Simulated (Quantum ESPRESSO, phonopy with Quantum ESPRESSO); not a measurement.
# TePb (Fm-3m): phonons against volume, part 7 of 8

Which modes of TePb drive its thermal expansion?

Quantum ESPRESSO 7.5; DFT LDA, scalar-relativistic, plane waves, GBRV ultrasoft pseudopotentials.

So far. Step 13 (Self-consistent run, volume ratio 0.985): The run ends at a pressure of 0.78 GPa. Step 14 (Born charges and dielectric tensor): The Born charges sum to zero within 0.082 e; the rest is removed before use. Acoustic frequencies in this log differ from zero by the error of the sum rule, which ph.x does not impose.

### 16. Phonons, k-mesh 8×8×8, supercell k mesh 4×4×4 (run 2)

This step: DFT LDA, scalar-relativistic, plane waves, GBRV ultrasoft pseudopotentials (phonopy with Quantum ESPRESSO 4.10.0 / 7.5).

Wall time 14 min (4 threads of Arm Neoverse V1, shared host); 56 min of CPU time.

Phonopy, LO-TO term from ph.x's tensors. Phonon branches along the path, in cm⁻¹:

| point | branch 1 | branch 2 | branch 3 | branch 4 | branch 5 | branch 6 |
| --- | --- | --- | --- | --- | --- | --- |
| Γ | 0 | 0 | 0 | 49 | 49 | 107 |
| halfway | 41 | 41 | 65 | 80 | 80 | 96 |
| X | 24 | 24 | 33 | 82 | 82 | 89 |
| halfway | 30 | 37 | 37 | 85 | 85 | 92 |
| U | 41 | 46 | 58 | 90 | 92 | 97 |
| jump to K | 41 | 46 | 58 | 90 | 92 | 97 |
| halfway | 48 | 51 | 71 | 84 | 89 | 107 |
| Γ | 0 | 0 | 0 | 49 | 49 | 107 |
| halfway | 47 | 47 | 64 | 79 | 79 | 112 |
| L | 62 | 62 | 95 | 103 | 103 | 112 |
| halfway | 53 | 56 | 79 | 97 | 100 | 103 |
| W | 45 | 45 | 57 | 88 | 96 | 96 |
| halfway | 35 | 40 | 44 | 85 | 89 | 93 |
| X | 24 | 24 | 33 | 82 | 82 | 89 |

The phonon branches as a text plot (rows in cm⁻¹):

```
    111 |                                ************
    106 |****                 ***********            *
    101 |    *             ***                  ********
     97 |     **         *******               * *    *******
     92 |       ***   ******  **                * ***  **   ****
     87 |          *** ***      *            ***     *   ****** *
     82 |       ********        *                             ***
     78 |     **            **** **         ***       *
     73 |    *             *    ***                    *
     68 |                                  *
     64 |  ** ****                 **       *   ****    *
     59 |                 *      ****    **    *    **   **
     54 | *  *    *      * *****     *       **       **   **
     49 |*                  *****    ****  **          **
     45 |               ****     **                     ******
     40 |  ** **** **   ***        **      *                **
     35 |    *    *   ***          **    **                  ****
     31 |  **        ***           **                         **
     26 |          ****                  **                    **
     21 | *                          *
     16 | *                          *  *
     12 |
      7 |
      2 |*                            **
         Γ           X  U|K            Γ         L        W     X
```

No mode is imaginary beyond numerical noise along the path. The highest zone-centre mode (no LO–TO term) moved by +13.3 % for a volume change of -1.5 %.

The time given is that of the 2 pw.x runs on displaced cells behind this step, not all of which are shown.

### 17. Ground state at this cell, volume ratio 1.03

A tight ground state at this cell gives the energy and pressure of this member.

This step: DFT LDA, scalar-relativistic, plane waves, GBRV ultrasoft pseudopotentials (Quantum ESPRESSO 7.5).

System of this step: TePb. Symmetry: Fm-3m, No. 225, cubic system. The conventional cell has a = 6.437 Å, b = 6.437 Å, c = 6.437 Å, α = 90.00°, β = 90.00°, γ = 90.00°. Nearest to Te lie 6 Pb at 3.22 Å. Pb has 6 Te at 3.22 Å nearest. Farther neighbours and most contacts between anions are not listed.

The input, scf.in:

```
&control
   calculation = 'scf'
   prefix = 'x'
   outdir = './tmp'
   pseudo_dir = './pseudo'
   tprnfor = .true.
   tstress = .true.
/
&system
   ibrav = 0
   nat = 2
   ntyp = 2
   ecutwfc = 40.0
   ecutrho = 240.0
   occupations = 'fixed'
   nbnd = 12
/
&electrons
   conv_thr = 1.0d-12
   mixing_beta = 0.7
   electron_maxstep = 100
/
ATOMIC_SPECIES
 Te    127.6000  Te.upf
 Pb    207.2000  Pb.upf
CELL_PARAMETERS angstrom
     0.000000000    3.218336423    3.218336423
     3.218336423    0.000000000    3.218336423
     3.218336423    3.218336423    0.000000000
ATOMIC_POSITIONS crystal
 Te     0.500000000   0.500000000   0.500000000
 Pb     0.000000000   0.000000000   0.000000000
K_POINTS automatic
 8 8 8 0 0 0
```

On the command line:

```
$ OMP_NUM_THREADS=1 mpirun -n 4 pw.x -nk 4 -in scf.in > scf.out
```

Log:

```text
[banner, memory and clock lines left out]
Program PWSCF v.7.5

     Message from routine setup:
     using ibrav=0 with symmetry is DISCOURAGED, use correct ibrav instead

     G-vector sticks info

     bravais-lattice index     =            0
     lattice parameter (alat)  =       8.6009  a.u.
     unit-cell volume          =     449.9051 (a.u.)^3
     number of atoms/cell      =            2
     number of atomic types    =            2
     number of electrons       =        20.00
[...]
Total force =     0.000000     Total SCF correction =     0.000000

     Computing stress (Cartesian axis) and pressure

     negative rho (up, down):  1.609E-02 0.000E+00
          total   stress  (Ry/bohr**3)                   (kbar)     P=      -13.51
  -0.00009181   0.00000000  -0.00000000          -13.51        0.00       -0.00
  -0.00000000  -0.00009181  -0.00000000           -0.00      -13.51       -0.00
  -0.00000000  -0.00000000  -0.00009181           -0.00       -0.00      -13.51

     XML data file, charge density, pseudopotentials, collected wavefunctions
[key lines of the parts left out:]
!    total energy              =    -190.62336704 Ry
convergence has been achieved in  16 iterations
```

Run time: 10 s. Hardware: 4 MPI ranks; 41 s of CPU time.

The run ends at a pressure of -1.35 GPa.

### 18. Born charges and dielectric tensor

In a polar crystal the Born charges and ε∞ give the long-range dipole term that a finite supercell misses.

The input, ph.in:

```
phonons
&inputph
   prefix = 'x'
   outdir = './tmp'
   fildyn = 'x.dyn'
   tr2_ph = 1.0d-18
   epsil = .true.
/
0.000000000 0.000000000 0.000000000
```

scf.in is that of step 17.

On the command line:

```
$ OMP_NUM_THREADS=1 mpirun -n 4 ph.x -nk 4 -in ph.in > ph.out
```

Log:

```text
[banner, memory and clock lines left out]
Program PHONON v.7.5

     ./tmp/x.save/

     IMPORTANT: XC functional enforced from input :
     Exchange-correlation= PZ
                           (   1   1   0   0   0   0   0)
     Any further DFT definition will be discarded
     Please, verify this is what you really want

     G-vector sticks info

     Check: negative core charge=   -0.000002

     negative rho (up, down):  1.609E-02 0.000E+00
     Reading collected, re-writing distributed wavefunctions in ./tmp/

     Number and degeneracy of irreps per q-point
[...]
freq (    1) =      -0.138325 [THz] =      -4.614016 [cm-1]
     freq (    2) =      -0.138325 [THz] =      -4.614016 [cm-1]
     freq (    3) =      -0.138325 [THz] =      -4.614016 [cm-1]
     freq (    4) =       0.861893 [THz] =      28.749669 [cm-1]
     freq (    5) =       0.861893 [THz] =      28.749669 [cm-1]
     freq (    6) =       0.861893 [THz] =      28.749669 [cm-1]
 **************************************************************************

     Mode symmetry, O_h (m-3m)  point group:

     freq (   1-   3) =         -4.6  [cm-1]   --> T_1u G_15  G_4- I
     freq (   4-   6) =         28.7  [cm-1]   --> T_1u G_15  G_4- I
```

Elapsed: 2.1 min, on 4 MPI ranks; 8.4 min of CPU time.

The Born charges sum to zero within 0.050 e; the rest is removed before use. Acoustic frequencies in this log differ from zero by the error of the sum rule, which ph.x does not impose.

### 19. Forces on a displaced cell, k-mesh 4×4×4 (run 3)

One atom (for the harmonic constants) or a pair of atoms (for the cubic ones) is moved by a few hundredths of an ångström; the forces on all atoms give a column of force constants. The threshold is tight because the forces are small.

System of this step: TePb. It takes space group Imm2 (No. 44, orthorhombic). Conventional cell: a = 9.103 Å, b = 12.873 Å, c = 9.103 Å, α = 90.00°, β = 90.00°, γ = 90.00°. Nearest to Te lie 6 Pb at 3.20 to 3.23 Å. Te has 6 Pb at 3.22 Å nearest. Nearest to Te lie 6 Pb at 3.22 Å. Nearest to Pb lie 6 Te at 3.22 Å. Farther neighbours and most contacts between anions are not listed.

The input, disp-00001.in:

```
&control
   calculation = 'scf'
   prefix = 'x'
   outdir = './tmp'
   pseudo_dir = './pseudo'
   tprnfor = .true.
   disk_io = 'none'
/
&system
   ibrav = 0
   nat = 16
   ntyp = 2
   ecutwfc = 40.0
   ecutrho = 240.0
   occupations = 'fixed'
   nbnd = 82
/
&electrons
   conv_thr = 1.0d-11
   mixing_beta = 0.7
   electron_maxstep = 100
/
ATOMIC_SPECIES
 Te    127.6000  Te.upf
 Pb    207.2000  Pb.upf
CELL_PARAMETERS angstrom
     0.000000000    6.436672846    6.436672846
     6.436672846    0.000000000    6.436672846
     6.436672846    6.436672846    0.000000000
ATOMIC_POSITIONS crystal
 Te     0.252197119   0.250000000   0.250000000
 Te     0.750000000   0.250000000   0.250000000
 Te     0.250000000   0.750000000   0.250000000
 Te     0.750000000   0.750000000   0.250000000
 Te     0.250000000   0.250000000   0.750000000
 Te     0.750000000   0.250000000   0.750000000
 Te     0.250000000   0.750000000   0.750000000
 Te     0.750000000   0.750000000   0.750000000
 Pb     0.000000000   0.000000000   0.000000000
 Pb     0.500000000   0.000000000   0.000000000
 Pb     0.000000000   0.500000000   0.000000000
 Pb     0.500000000   0.500000000   0.000000000
 Pb     0.000000000   0.000000000   0.500000000
 Pb     0.500000000   0.000000000   0.500000000
 Pb     0.000000000   0.500000000   0.500000000
 Pb     0.500000000   0.500000000   0.500000000
K_POINTS automatic
 4 4 4 0 0 0
```

On the command line:

```
$ OMP_NUM_THREADS=1 mpirun -n 2 pw.x -nk 2 -in disp-00001.in > disp-00001.out
```

Log:

```text
[banner, memory and clock lines left out]
Program PWSCF v.7.5

     Message from routine setup:
     using ibrav=0 with symmetry is DISCOURAGED, use correct ibrav instead

     G-vector sticks info

     bravais-lattice index     =            0
     lattice parameter (alat)  =      17.2019  a.u.
     unit-cell volume          =    3599.2408 (a.u.)^3
     number of atoms/cell      =           16
     number of atomic types    =            2
     number of electrons       =       160.00
[...]
atom    1 type  1   force =    -0.00000000   -0.00171114   -0.00171114
     atom    2 type  1   force =    -0.00000000    0.00023564    0.00023564
     atom    3 type  1   force =     0.00008212    0.00007587    0.00015348
[...]
atom   15 type  2   force =     0.00000019   -0.00004157   -0.00004157
     atom   16 type  2   force =    -0.00000023   -0.00003843   -0.00003843

     Total force =     0.002757     Total SCF correction =     0.000012
     Message from routine punch:
     Nothing written, as per user request (disk_io='none')
[key lines of the parts left out:]
!    total energy              =   -1524.98688747 Ry
convergence has been achieved in  20 iterations
```

Elapsed: 18 min, on 2 MPI ranks.

### 20. Lattice dynamics at this volume, k-mesh 8×8×8, supercell k mesh 4×4×4 (run 2)

This step: DFT LDA, scalar-relativistic, plane waves, GBRV ultrasoft pseudopotentials (phonopy with Quantum ESPRESSO 4.10.0 / 7.5).

The job ended after 18 min (4 threads).

No mode is imaginary beyond numerical noise along the path. The highest zone-centre mode (no LO–TO term) moved by -32.5 % for a volume change of +3.0 %.

The time given is that of the 2 pw.x runs on displaced cells behind this step, not all of which are shown.

### 21. Self-consistent run, volume ratio 0.97

A tight ground state at this cell gives the energy and pressure of this member.

This step: DFT LDA, scalar-relativistic, plane waves, GBRV ultrasoft pseudopotentials (Quantum ESPRESSO 7.5).

System of this step: TePb. The structure is cubic, space group Fm-3m (No. 225). The conventional cell has a = 6.309 Å, b = 6.309 Å, c = 6.309 Å, α = 90.00°, β = 90.00°, γ = 90.00°. Nearest to Te lie 6 Pb at 3.15 Å. Nearest to Pb lie 6 Te at 3.15 Å. Farther neighbours and most contacts between anions are not listed.

scf.in, as its differences from that of step 18:

```diff
@@ -26,5 +26,5 @@
 CELL_PARAMETERS angstrom
-     0.000000000    3.218336423    3.218336423
-     3.218336423    0.000000000    3.218336423
-     3.218336423    3.218336423    0.000000000
+     0.000000000    3.154590154    3.154590154
+     3.154590154    0.000000000    3.154590154
+     3.154590154    3.154590154    0.000000000
 ATOMIC_POSITIONS crystal
```

On the command line:

```
$ OMP_NUM_THREADS=1 mpirun -n 4 pw.x -nk 4 -in scf.in > scf.out
```

Log:

```text
[banner, memory and clock lines left out]
Program PWSCF v.7.5

     Message from routine setup:
     using ibrav=0 with symmetry is DISCOURAGED, use correct ibrav instead

     G-vector sticks info

     bravais-lattice index     =            0
     lattice parameter (alat)  =       8.4306  a.u.
     unit-cell volume          =     423.6970 (a.u.)^3
     number of atoms/cell      =            2
     number of atomic types    =            2
     number of electrons       =        20.00
[...]
Total force =     0.000000     Total SCF correction =     0.000000

     Computing stress (Cartesian axis) and pressure

     negative rho (up, down):  1.599E-02 0.000E+00
          total   stress  (Ry/bohr**3)                   (kbar)     P=       16.20
   0.00011009  -0.00000000  -0.00000000           16.20       -0.00       -0.00
  -0.00000000   0.00011009  -0.00000000           -0.00       16.20       -0.00
  -0.00000000  -0.00000000   0.00011009           -0.00       -0.00       16.20

     XML data file, charge density, pseudopotentials, collected wavefunctions
[key lines of the parts left out:]
!    total energy              =    -190.62322090 Ry
convergence has been achieved in  13 iterations
```

Run time: 9.2 s. Hardware: 4 MPI ranks.

The run ends at a pressure of 1.62 GPa.

### 22. Born charges and dielectric tensor

In a polar crystal the Born charges and ε∞ give the long-range dipole term that a finite supercell misses.

ph.in is that of step 18.

scf.in is that of step 21.

On the command line:

```
$ OMP_NUM_THREADS=1 mpirun -n 4 ph.x -nk 4 -in ph.in > ph.out
```

Log:

```text
[banner, memory and clock lines left out]
Program PHONON v.7.5

     ./tmp/x.save/

     IMPORTANT: XC functional enforced from input :
     Exchange-correlation= PZ
                           (   1   1   0   0   0   0   0)
     Any further DFT definition will be discarded
     Please, verify this is what you really want

     G-vector sticks info

     Check: negative core charge=   -0.000002

     negative rho (up, down):  1.599E-02 0.000E+00
     Reading collected, re-writing distributed wavefunctions in ./tmp/

     Number and degeneracy of irreps per q-point
[...]
freq (    1) =      -0.134500 [THz] =      -4.486423 [cm-1]
     freq (    2) =      -0.134500 [THz] =      -4.486423 [cm-1]
     freq (    3) =      -0.134500 [THz] =      -4.486423 [cm-1]
     freq (    4) =       1.613644 [THz] =      53.825363 [cm-1]
     freq (    5) =       1.613644 [THz] =      53.825363 [cm-1]
     freq (    6) =       1.613644 [THz] =      53.825363 [cm-1]
 **************************************************************************

     Mode symmetry, O_h (m-3m)  point group:

     freq (   1-   3) =         -4.5  [cm-1]   --> T_1u G_15  G_4- I
     freq (   4-   6) =         53.8  [cm-1]   --> T_1u G_15  G_4- I
```

Wall time 2.1 min (4 MPI ranks); 8.2 min of CPU time.

The Born charges sum to zero within 0.098 e; the rest is removed before use. Acoustic frequencies in this log differ from zero by the error of the sum rule, which ph.x does not impose.

### 23. A displaced supercell, k-mesh 4×4×4 (run 3)

One atom (for the harmonic constants) or a pair of atoms (for the cubic ones) is moved by a few hundredths of an ångström; the forces on all atoms give a column of force constants. The threshold is tight because the forces are small.

System of this step: TePb. It takes space group Imm2 (No. 44, orthorhombic). Conventional cell: a = 8.923 Å, b = 12.618 Å, c = 8.923 Å, α = 90.00°, β = 90.00°, γ = 90.00°. Nearest to Te lie 6 Pb at 3.14 to 3.17 Å. Nearest to Te lie 6 Pb at 3.15 Å. Nearest to Pb lie 6 Te at 3.15 Å. Farther neighbours and most contacts between anions are not listed.

disp-00001.in, as its differences from that of step 19:

```diff
@@ -26,7 +26,7 @@
 CELL_PARAMETERS angstrom
-     0.000000000    6.436672846    6.436672846
-     6.436672846    0.000000000    6.436672846
-     6.436672846    6.436672846    0.000000000
+     0.000000000    6.309180308    6.309180308
+     6.309180308    0.000000000    6.309180308
+     6.309180308    6.309180308    0.000000000
 ATOMIC_POSITIONS crystal
- Te     0.252197119   0.250000000   0.250000000
+ Te     0.252241517   0.250000000   0.250000000
  Te     0.750000000   0.250000000   0.250000000
```

On the command line:

```
$ OMP_NUM_THREADS=1 mpirun -n 2 pw.x -nk 2 -in disp-00001.in > disp-00001.out
```

Log:

```text
[banner, memory and clock lines left out]
Program PWSCF v.7.5

     Message from routine setup:
     using ibrav=0 with symmetry is DISCOURAGED, use correct ibrav instead

     G-vector sticks info

     bravais-lattice index     =            0
     lattice parameter (alat)  =      16.8611  a.u.
     unit-cell volume          =    3389.5763 (a.u.)^3
     number of atoms/cell      =           16
     number of atomic types    =            2
     number of electrons       =       160.00
[...]
atom    1 type  1   force =    -0.00000000   -0.00220511   -0.00220511
     atom    2 type  1   force =     0.00000000    0.00024954    0.00024954
     atom    3 type  1   force =     0.00008107    0.00009842    0.00016837
[...]
atom   15 type  2   force =    -0.00000185   -0.00007490   -0.00007490
     atom   16 type  2   force =     0.00000045   -0.00005143   -0.00005143

     Total force =     0.003516     Total SCF correction =     0.000007
     Message from routine punch:
     Nothing written, as per user request (disk_io='none')
[key lines of the parts left out:]
!    total energy              =   -1524.98571387 Ry
convergence has been achieved in  16 iterations
```

The job ended after 16 min (2 MPI ranks; 33 min of CPU time).

### 24. Lattice dynamics at this volume, k-mesh 8×8×8, supercell k mesh 4×4×4 (run 3)

This step: DFT LDA, scalar-relativistic, plane waves, GBRV ultrasoft pseudopotentials (phonopy with Quantum ESPRESSO 4.10.0 / 7.5).

The job ended after 16 min (4 threads; 62 min of CPU time).

Phonopy, LO-TO term from ph.x's tensors. The phonon branches at the labelled points (cm⁻¹):

```
    point  branch 1  branch 2  branch 3  branch 4  branch 5  branch 6
        Γ         0         0         0        54        54       108
  halfway        41        41        67        84        84        98
        X        24        24        32        87        87        94
  halfway        31        36        38        89        90        96
        U        42        46        59        94        96       101
jump to K        42        46        59        94        96       101
  halfway        51        51        73        87        93       109
        Γ         0         0         0        54        54       108
  halfway        49        49        65        82        82       113
        L        64        64        97       106       106       115
  halfway        55        57        80       100       104       106
        W        45        45        60        91       100       100
  halfway        35        39        45        89        93        98
        X        24        24        32        87        87        94
```

The phonon branches as a text plot (rows in cm⁻¹):

```
    113 |                                  **********
    108 |**                   *************      ******
    103 |  ***            ****                  * *******
     98 |     **       *** *****               * *    ** ******
     94 |       *******  **   ***            ** * ***   **   * **
     89 |       *********       *              *     *    *******
     84 |     **                 **         *
     79 |    *              ****             **       *
     74 |                  *    ***                    *
     70 |                          **      *
     65 |  ** ****                 **    ** *   *****   *
     60 | *  *            *      **  *         *    **   ***
     55 |*        *      *  ****     ****    **       *     *
     50 |                  ***  *          **          **
     46 |                **      **                     ******
     41 |  ** **** **   ***        **      *                **
     36 |    *    *    **          **    **                  ***
     31 |            ***           **    **                   ***
     26 |  **      ** *                                        **
     22 | *          *               *
     17 | *                          *  *
     12 |
      7 |
      2 |*                            **
         Γ           X  U|K            Γ         L        W     X
```

No mode is imaginary beyond numerical noise along the path. The highest zone-centre mode (no LO–TO term) moved by +26.3 % for a volume change of -3.0 %.

The time given is that of the 2 pw.x runs on displaced cells behind this step, not all of which are shown.

(Continued in part 8 of 8.)

[Logs are printed without paths, hosts, clocks, repeated set-up lines and the standing remarks that a program may print on its own settings, such as how far it seeks lower states.]

[Hosts, paths, dates, database ids (printed as entryN), source tags and the programs' standing remarks are cut or masked in the printed files.]

[A step with changed settings may run another functional than the one named; its input shows which.]

[Pressures of single members of a volume series are the stress at the run's cutoff; with an incomplete basis they can lie off −dE/dV of the same runs, and they are not shown converged.]
